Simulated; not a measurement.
## Angle-resolved view of bilayer NbS2Br2

Aim: the bands that angle-resolved photoemission would see on bilayer NbS2Br2, and the vacuum level.

Calculated with an electronic-structure code; DFT, LDA, plane-wave PAW, default files, scalar-relativistic, in the first sound run; inputs show where later runs differ.

Report form: the programs' logs are mostly left out.

## 1. Starting point

Symmetry: C2/m, No. 12, monoclinic system. The conventional cell has a = 6.664 Å, b = 11.450 Å, c = 7.153 Å, α = 90.00°, β = 109.52°, γ = 90.00°. Nearest to Nb lie 4 S at 2.49 to 2.50 Å and 4 Br at 2.75 to 2.78 Å. Nearest to Br lie 2 Nb at 2.75 to 2.78 Å. Nearest to S lie 1 S at 2.01 Å and 2 Nb at 2.49 Å. Nearest to S lie 1 S at 2.01 Å and 2 Nb at 2.50 Å. Farther neighbours and most contacts between anions are not listed.

## 2. The crystal that the slab is cut from

The crystal itself, as given and without relaxation, is the reference for what the surface changes.

input.yaml reads:

```yaml
crystal:
  lattice:
    - [3.3321806015, -5.72522212, 0.0]
    - [3.3321806015, 5.72522212, 0.0]
    - [-2.3905001605, 0.0, 6.7422578548]
  atoms:
    - { symbol: Nb, position: [0.12574315, 0.87425685, 0.0] }
    - { symbol: Nb, position: [0.87425685, 0.12574315, 0.0] }
    - { symbol: Br, position: [0.02667246, 0.43510825, 0.77022555] }
    - { symbol: Br, position: [0.43510825, 0.02667246, 0.77022555] }
    - { symbol: Br, position: [0.97332754, 0.56489175, 0.22977445] }
    - { symbol: Br, position: [0.56489175, 0.97332754, 0.22977445] }
    - { symbol: S, position: [0.67848373, 0.67848373, 0.87097565] }
    - { symbol: S, position: [0.32151627, 0.32151627, 0.12902435] }
    - { symbol: S, position: [0.13861087, 0.13861087, 0.30203293] }
    - { symbol: S, position: [0.86138913, 0.86138913, 0.69796707] }
kpoints:
  mp_grid: { grid: [6, 6, 4] }
scf:
  occupations: { method: fermi_dirac, width: 0.02 }
  n_extra_bands: 14
hamiltonian:
  xc: lda
  pseudopotentials: { kind: paw }
output:
  forces: true
  stress: true
  dos:
    projected: true
    de: 0.05
    e_range: [-30, 12]
    nscf_kmesh: { grid: [8, 8, 6] }
```

Run with:

```console
$ dft run input.yaml --threads 4 --pin off --max-ram 14336MiB --backend cpu --events-out ev --progress --plain --runs-dir out
```

Run time: 28 s. Hardware: 4 threads of Arm Neoverse V2, shared host; peak memory 1.1 GiB.

This step gave:

| Item | Value |
| --- | --- |
| free energy | -23147.4920 eV |
| Fermi energy | 5.977 eV |
| symmetry operations | 4 |
| pressure | -4.062 GPa |
| gap on the k-mesh | 1.343 eV |
| zero of energy | valence-band maximum |
| share of occupied states in no projected shell | 0.0094 of the occupied states in the window |

Maxima picked by a test of local sharpness, so broad peaks and shoulders can be missing; peaks within 0.45 eV of a curve's cut are left out. Valence peaks, by row, the first 40 of 43 rows:

```tsv
photon energy (eV)	binding energy (eV)	height (% of the maximum within 13 eV)	main shell	its share (%)
21.2	5.361	33.58	S 3p	37.67
21.2	5.111	32.5	S 3p	36.44
21.2	3.261	74.61	Br 4p	64.37
21.2	2.011	100	Br 4p	71.83
21.2	1.061	57.73	Br 4p	59.7
21.2	0.1609	57.11	Nb 4d	78.93
100	15.61	54.58	S 3s	70.48
100	14.51	70.43	Br 4s	86.49
100	10.86	64.86	S 3s	85.04
100	5.361	91.65	S 3p	82.07
100	4.411	100	S 3p	82.24
100	3.211	68.49	S 3p	52.69
100	2.611	69.59	S 3p	58.12
100	2.011	84.26	S 3p	48.79
100	1.011	74.39	S 3p	72.98
100	0.1609	28.25	S 3p	44.64
900	15.61	37.55	S 3s	66.35
900	14.51	77.02	Br 4s	89.66
900	10.86	42.42	S 3s	84.21
900	5.361	42.03	S 3p	41.6
900	5.111	40.3	S 3p	40.61
900	4.161	58.97	Br 4p	55.79
900	3.261	74.84	Br 4p	66.17
900	2.511	71.78	Br 4p	64.55
900	2.011	100	Br 4p	74.06
900	1.061	58.38	Br 4p	60.87
900	0.1609	44.91	Nb 4d	69.78
1487	15.61	40.08	S 3s	65.64
1487	14.51	93.73	Br 4s	92.12
1487	10.86	43.21	S 3s	87.3
1487	5.411	36.53	S 3p	33.22
1487	5.111	34.81	S 3p	32.68
1487	3.261	73.3	Br 4p	73.39
1487	2.011	100	Br 4p	80.45
1487	1.061	55.35	Br 4p	69.75
1487	0.1609	37.13	Nb 4d	63.31
5950	14.51	220.4	Br 4s	96.42
5950	10.86	56.21	S 3s	91.94
5950	5.411	32.65	Br 4p	40.2
5950	3.261	71.47	Br 4p	84.3
```

The spectra weight each projected shell by its atomic cross section (Dirac–Hartree–Slater) and angular factor, for unpolarised light with the analyser at 54.7° from the beam. Broadening, on top of any smearing of the DOS itself: a Gaussian of 0.1 eV and a Lorentzian of 0.2 eV plus 0.03 times the binding energy (full widths), Fermi edge at 20 K. Curves are cut 10 eV under the photon energy, above any shell that the free atom's threshold puts out of reach, or at the lower edge of the window: 9.8 eV at 21.2 eV, 17.5 eV at 100 eV, 17.5 eV at 900 eV, 17.5 eV at 1486.7 eV and 17.5 eV at 5950 eV. Dipole terms alone, which is rough above 3 keV; no background, satellites or final-state effects.

Share of each shell in the spectrum's area (%), by photon energy:

```tsv
shell	21.2 eV	100 eV	900 eV	1486.7 eV	5950 eV
Nb 4d	30.6	4.3	15.8	11.8	3.3
Br 4s	0.0	12.5	17.0	21.2	40.3
Br 4p	55.5	15.6	38.3	41.4	35.8
S 3s	0.0	19.0	14.8	15.6	16.5
S 3p	13.8	48.3	13.5	9.3	2.8
```

Cross sections used, in Mb an electron:

```tsv
shell	21.2 eV	100 eV	900 eV	1486.7 eV	5950 eV
Nb 4d	5.1	0.023	0.0026	6.5e-4	5.9e-6
Br 4s	-	0.072	0.0031	0.0013	7.8e-5
Br 4p	3.2	0.032	0.0024	8.7e-4	2.4e-5
S 3s	-	0.12	0.0028	9.8e-4	3.4e-5
S 3p	1.1	0.13	0.0011	2.5e-4	2.5e-6
```

At this lattice the functional leaves a pressure of -4.1 GPa, which narrows the bands against the functional's own equilibrium.

## 3. Relaxation

System of this step: NbS2Br2. The cell holds 20 atoms: 8 S, 8 Br and 4 Nb. Cell: a = 6.624 Å, b = 6.624 Å, c = 25.815 Å, α = 90.0°, β = 90.0°, γ = 119.6°. It derives from NbS2Br2. How the cell was made: sheets cut from a layered crystal; 2 sheets. Regions: L1, 1 atom (1 S); L2, 2 atoms (2 Br); L3, 1 atom (1 S); mid, 2 atoms (2 S); rest, 14 atoms (4 Nb, 4 S and 6 Br). Vacuum lies along c.

Levels and vacuum steps follow bond lengths, so the atoms are relaxed first. A dispersion term is on, which sets the spacing of the sheets. Its parameters are those fitted for PBE, a rough choice beside LDA, which binds strongly by itself.

input.yaml reads:

```yaml
crystal:
  lattice:
    - [6.624318522, 0.0, 0.0]
    - [-3.271995555, 5.759829943, 0.0]
    - [0.0, 0.0, 25.8150256442]
  atoms:
    - { symbol: S, position: [0.312873801, 0.312873801, 0.709471526] }
    - { symbol: Br, position: [0.17350952, 0.76507373, 0.690599366] }
    - { symbol: Br, position: [0.76507373, 0.17350952, 0.690599366] }
    - { symbol: S, position: [0.557837217, 0.557837217, 0.664285886] }
    - { symbol: Nb, position: [0.408345012, 0.156858712, 0.630587859] }
    - { symbol: Nb, position: [0.156858712, 0.408345012, 0.630587859] }
    - { symbol: S, position: [0.007366506, 0.007366506, 0.596889832] }
    - { symbol: Br, position: [0.391694203, 0.800129993, 0.570576352] }
    - { symbol: Br, position: [0.800129993, 0.391694203, 0.570576352] }
    - { symbol: S, position: [0.252329922, 0.252329922, 0.551704192] }
    - { symbol: S, position: [0.67157287, 0.67157287, 0.448295808] }
    - { symbol: Br, position: [0.532208589, 0.123772799, 0.429423648] }
    - { symbol: Br, position: [0.123772799, 0.532208589, 0.429423648] }
    - { symbol: S, position: [0.916536286, 0.916536286, 0.403110168] }
    - { symbol: Nb, position: [0.767044081, 0.515557781, 0.369412141] }
    - { symbol: Nb, position: [0.515557781, 0.767044081, 0.369412141] }
    - { symbol: S, position: [0.366065575, 0.366065575, 0.335714114] }
    - { symbol: Br, position: [0.750393272, 0.158829062, 0.309400634] }
    - { symbol: Br, position: [0.158829062, 0.750393272, 0.309400634] }
    - { symbol: S, position: [0.611028992, 0.611028992, 0.290528474] }
kpoints:
  mp_grid: { grid: [4, 4, 1] }
scf:
  occupations: { method: fermi_dirac, width: 0.02 }
  n_extra_bands: 16
hamiltonian:
  xc: lda
  pseudopotentials: { kind: paw }
  dispersion: d3bj
output:
  forces: true
  write_potential: true
  volumetric_format: []
relax:
  f_tol: 0.03
  max_steps: 45
```

The job ended after 67 s (4 threads; peak memory 2.3 GiB; 4.4 min of CPU time).

The steps of the relaxation:

```tsv
step	energy less that of the first step (eV)	largest force component (eV/Å)
1	0.0000	0.5264
2	-0.2155	0.4740
3	-0.4984	0.1007
4	-0.6300	0.1723
5	-0.6511	0.0694
6	-0.6570	0.0367
7	-0.6572	0.0069
```

The run keeps the 4 symmetry operations that it works with, so distortions that break them were not tested.

The atoms that moved most (Å):

```tsv
atom	dx	dy	dz	length
Br2	0.031	0.077	-0.525	0.531
Br3	0.052	0.066	-0.525	0.531
Br18	-0.031	-0.077	0.525	0.531
Br19	-0.052	-0.066	0.525	0.531
S20	-0.010	-0.018	0.496	0.496
S1	0.010	0.018	-0.496	0.496
S7	0.061	0.104	-0.460	0.476
S14	-0.061	-0.104	0.460	0.476
```

Numbers from this step:

| Quantity | Value |
| --- | --- |
| free energy | -46300.7063 eV |
| Fermi energy | 0.7869 eV |
| gap on the k-mesh | 1.222 eV |
| ionisation potential, upper face | 5.606 eV |
| upper vacuum level less the lowest empty level (Kohn–Sham affinity) | 4.384 eV |
| ionisation potential, lower face | 5.606 eV |

Moves this large partly reflect the lattice, which isn't this functional's own: the parent crystal stands at -4.1 GPa.

## 4. Bands by layer

The main run: bands along the zone's path, each state's share in the top and middle regions, the DOS and the planar potential.

input.yaml reads:

```yaml
crystal:
  lattice:
    - [6.6243185221, 1.0e-10, 0.0]
    - [-3.271995555, 5.7598299429, 0.0]
    - [0.0, 0.0, 25.8150256442]
  atoms:
    - { symbol: S, position: [0.3159605163, 0.3159605163, 0.6902645785] }
    - { symbol: Br, position: [0.1849010291, 0.7785265763, 0.6702808682] }
    - { symbol: Br, position: [0.7785265763, 0.1849010291, 0.6702808682] }
    - { symbol: S, position: [0.5662955483, 0.5662955483, 0.6465234985] }
    - { symbol: Nb, position: [0.4217229987, 0.1696647815, 0.6133027879] }
    - { symbol: Nb, position: [0.1696647815, 0.4217229987, 0.6133027879] }
    - { symbol: S, position: [0.0254655816, 0.0254655816, 0.5790627168] }
    - { symbol: Br, position: [0.4072630861, 0.8161789873, 0.5572966476] }
    - { symbol: Br, position: [0.8161789873, 0.4072630861, 0.5572966476] }
    - { symbol: S, position: [0.2775752607, 0.2775752607, 0.5360739779] }
    - { symbol: S, position: [0.6463275316, 0.6463275316, 0.4639260221] }
    - { symbol: Br, position: [0.5166397062, 0.107723805, 0.4427033524] }
    - { symbol: Br, position: [0.107723805, 0.5166397062, 0.4427033524] }
    - { symbol: S, position: [0.8984372107, 0.8984372107, 0.4209372832] }
    - { symbol: Nb, position: [0.7542380108, 0.5021797936, 0.3866972121] }
    - { symbol: Nb, position: [0.5021797936, 0.7542380108, 0.3866972121] }
    - { symbol: S, position: [0.357607244, 0.357607244, 0.3534765015] }
    - { symbol: Br, position: [0.7390017632, 0.145376216, 0.3297191318] }
    - { symbol: Br, position: [0.145376216, 0.7390017632, 0.3297191318] }
    - { symbol: S, position: [0.607942276, 0.607942276, 0.3097354215] }
kpoints:
  mp_grid: { grid: [6, 6, 1] }
scf:
  occupations: { method: fermi_dirac, width: 0.02 }
  n_extra_bands: 26
hamiltonian:
  xc: lda
  pseudopotentials: { kind: paw }
output:
  forces: true
  write_potential: true
  volumetric_format: []
  dos:
    projected:
      site_lists:
        layer_1: [0]
        layer_2: [1, 2]
        layer_3: [3]
        middle: [9, 10]
        other_layers: [4, 5, 6, 7, 8, 11, 12, 13, 14, 15, 16, 17, 18, 19]
    de: 0.05
    e_range: [-30, 12]
    method: { smearing: { sigma: 0.12, scheme: gaussian } }
  eigenstates:
    kpoints:
      - [0.5, 0.0, 0.0]
      - [0.45, 0.0, 0.0]
      - [0.4, 0.0, 0.0]
      - [0.35, 0.0, 0.0]
      - [0.3, 0.0, 0.0]
      - [0.25, 0.0, 0.0]
      # [... 28 more points ...]
      - [0.0625, 0.0625, 0.0]
      - [0.03125, 0.03125, 0.0]
    e_range: [-8.0, 6.0]
    unfold:
      supercell_matrix: [[1, 0, 0], [0, 1, 0], [0, 0, 1]]
      layers:
        axis: 3
        edges: [0.154787, 0.403817, 0.405917, 0.594083, 0.596182, 0.845211]
```

It took 95 s on 4 threads; peak memory 3.5 GiB; 6.2 min of CPU time.

Numbers from this step:

```yaml
free_energy: -46294.9224 eV
fermi_energy: 0.7962 eV
share_of_occupied_states_in_no_projected_shell: 0.0096 of the occupied states in the window
```

A(k,E), total over k along the path and E. Zero: valence-band maximum.

Ten even steps from '_' (0.4 eV⁻¹) to '@' (12.4 eV⁻¹), each cell a mean:
```
..........................::::::::::::::::..................
========================++++====================------======
****####%%%%@@@@%%%%%%##**++++======++++**######%%%%@@@@@@@@
****########%%%%%%%%%%%%%%%%%%%%%%%%##**++++++**########%%%%
******++++++++++++++++++++++++**************##**======++++++
--------------::::::--------::::::::--======----====----::::
____________________________........________________________
____________________________________________________________
::::::::..............::::::::::::::::::::::................
____..................________..............::::::::::......
++++++++++++++++++++++++++====----==========------====++++++
++++++****####%%%%%%%%%%%%%%@@@@@@@@%%****++++++++++**####%%
######%%%%%%%%%%%%%%%%%%%%%%##******##%%%%########%%%%@@%%%%
********++++++++++++++++====++**********##%%########**++++++
##**********++====++++++++++++======++++**##%%####****++++==
@@%%%%**++++++++++++==++******######****++++**####++++++++++
++++**######**++++++******################********####****++
++++++++++**##%%%%%%%%####************++++++========++**##%%
========================++++************++++++++++++++++====
++++++++====----------------------------====++++++++==------
......::::::--------::::::::::....................::::------
____________________________________________________________
```
Columns: k along the path (Å⁻¹) from 0 to 2.04 (not evenly spaced); rows upwards: E (eV) from -7.07 to 4.36.

A(k,E), top over k along the path and E. Zero: valence-band maximum.

Ten even steps from '_' (0.09 eV⁻¹) to '@' (4.03 eV⁻¹), each cell a mean:
```
..........................::::::::::::::::..................
++====================++++++====================----========
****##%%%%@@@@@@@@@@%%##****++++++++++****####%%%%@@@@@@@@@@
########%%%%%%%%%%%%@@@@%%%%%%%%%%%%%%##**++++**##%%%%%%%%%%
####****++++++++++++++++++****************####**++====++++++
------------::::::::--------::::::::--======----====----::::
____________________________..........______________________
____________________________________________________________
::::::::::..........::::::::::::::::::::::::::::............
____..................________..............::::::::::......
==========================--------------------::------======
++++++++++****##############%%@@@@%%##**++++========++**####
########%%%%################**++++++**####********##%%%%####
++++**++++==++++++++++========++++++++++**########**++++++++
****++****++========++++==============++++**####****++++====
######++================++++++********++++++++****++========
==++++******++++++++++**********************++++********++++
==========++******####****++++++++++++++++++====----==++****
========================++++++++++++++++++======++++++++====
========------::::::--::::::----------------========----::::
__........::::::::::::................................::::::
____________________________________________________________
```
Columns: k along the path (Å⁻¹) from 0 to 2.04 (not evenly spaced); rows upwards: E (eV) from -7.07 to 4.36.

A(k,E), middle over k along the path and E. Zero: valence-band maximum.

Values in eV⁻¹, 12 rows by 16 columns, each cell a mean:
```
1.25 1.20 1.21 1.20 1.20 1.31 1.46 1.57 1.59 1.56 1.33 1.10 1.01 0.98 1.14 1.19
2.50 2.75 3.08 3.31 3.30 3.14 2.71 2.33 2.14 2.21 2.42 2.58 2.73 3.10 3.33 3.33
2.39 2.16 2.01 2.09 2.16 2.11 2.12 2.22 2.29 2.25 2.26 2.39 2.23 2.01 2.01 2.14
0.48 0.57 0.56 0.43 0.38 0.46 0.65 0.74 0.74 0.74 0.64 0.50 0.58 0.58 0.47 0.39
0.66 0.65 0.64 0.62 0.61 0.64 0.66 0.65 0.63 0.63 0.63 0.63 0.62 0.60 0.59 0.60
1.76 1.79 1.89 2.00 2.05 2.02 1.90 1.66 1.51 1.54 1.62 1.70 1.75 1.88 1.97 2.04
3.50 3.63 3.98 4.29 4.36 4.27 4.28 4.27 4.12 4.06 3.80 3.34 3.38 3.62 4.09 4.36
3.37 3.28 3.09 2.91 2.83 2.70 2.63 2.81 3.04 3.09 3.49 4.15 3.85 3.48 3.14 2.87
4.22 3.95 3.17 2.62 2.53 2.76 3.02 3.35 3.71 3.67 3.50 3.45 3.80 3.58 2.77 2.53
2.55 2.79 3.39 3.84 3.96 3.87 3.80 3.79 3.65 3.59 3.28 2.93 2.69 2.91 3.62 3.94
2.77 2.60 2.36 2.04 1.87 2.10 2.17 2.08 2.05 2.11 2.36 2.54 2.68 2.64 2.18 1.88
0.60 0.68 0.83 1.02 1.11 0.98 0.90 0.79 0.72 0.72 0.72 0.69 0.61 0.66 0.96 1.11
```
Columns: k along the path (Å⁻¹) from 0 to 2.04 (not evenly spaced); rows upwards: E (eV) from -7.07 to 4.36.

Peaks of A(k,E) at the labelled points: for each region the eleven nearest the zero at most, each over 6 % of that point's highest, and the highest may be left out; weight and spread sum the levels within three half widths or 0.3 eV, so near peaks share levels. Peaks of the spectral function, the first 40 of 132 rows:

```tsv
point	weight on	E (eV)	A (1/eV)	weight near the peak	rms spread of levels (eV)
S	total	-2.51	10.44	4	0.099
S	total	-2.19	10.55	6	0.163
S	total	-1.91	11.21	6	0.146
S	total	-1.59	8.842	4	0.182
S	total	-1.15	8.902	4	0.097
S	total	-0.19	4.869	2	0.067
S	total	-0.11	4.847	2	0.067
S	total	1.63	7.632	5	0.138
S	total	1.89	11.11	5	0.164
S	total	2.33	9.779	5	0.133
S	total	2.81	11.24	6	0.179
S	top	-2.51	2.983	1.148	0.1
S	top	-2.19	3.267	1.869	0.164
S	top	-1.91	3.245	1.75	0.142
S	top	-1.59	2.579	1.057	0.171
S	top	-1.15	2.508	1.087	0.094
S	top	-0.19	1.662	0.689	0.067
S	top	-0.11	1.648	0.689	0.067
S	top	1.65	2.208	1.578	0.13
S	top	1.89	3.846	1.778	0.166
S	top	2.33	3.525	1.771	0.127
S	top	2.81	3.842	1.988	0.173
S	middle	-2.51	4.387	1.674	0.096
S	middle	-2.19	3.938	2.22	0.162
S	middle	-1.89	4.633	2.14	0.135
S	middle	-1.59	3.6	1.849	0.195
S	middle	-1.17	3.815	1.779	0.1
S	middle	-0.19	1.467	0.589	0.067
S	middle	-0.11	1.472	0.589	0.067
S	middle	1.61	3.147	1.511	0.138
S	middle	1.89	3.184	1.339	0.156
S	middle	2.35	2.566	1.376	0.14
S	middle	2.53	2.512	1.752	0.205
Γ	total	-2.83	11.34	5	0.109
Γ	total	-2.09	12.6	7	0.152
Γ	total	-1.79	11.75	7	0.183
Γ	total	-1.27	13.77	6	0.105
Γ	total	-0.27	5.471	2	0.052
Γ	total	1.59	5.012	2	0.09
Γ	total	1.93	8.613	4	0.14
```

(Part 1 of 3 ends here.)

[Logs are printed without paths, hosts, clocks, repeated set-up lines and the standing remarks that a program may print on its own settings, such as how far it seeks lower states.]

[Hosts, paths, dates, database ids (printed as entryN), source tags and the programs' standing remarks are cut or masked in the printed files.]

[Maps of the electrostatic potential energy from the program leave out the sawtooth potential of an applied field or a dipole correction, so their vacuum need not be flat; work functions include it.]
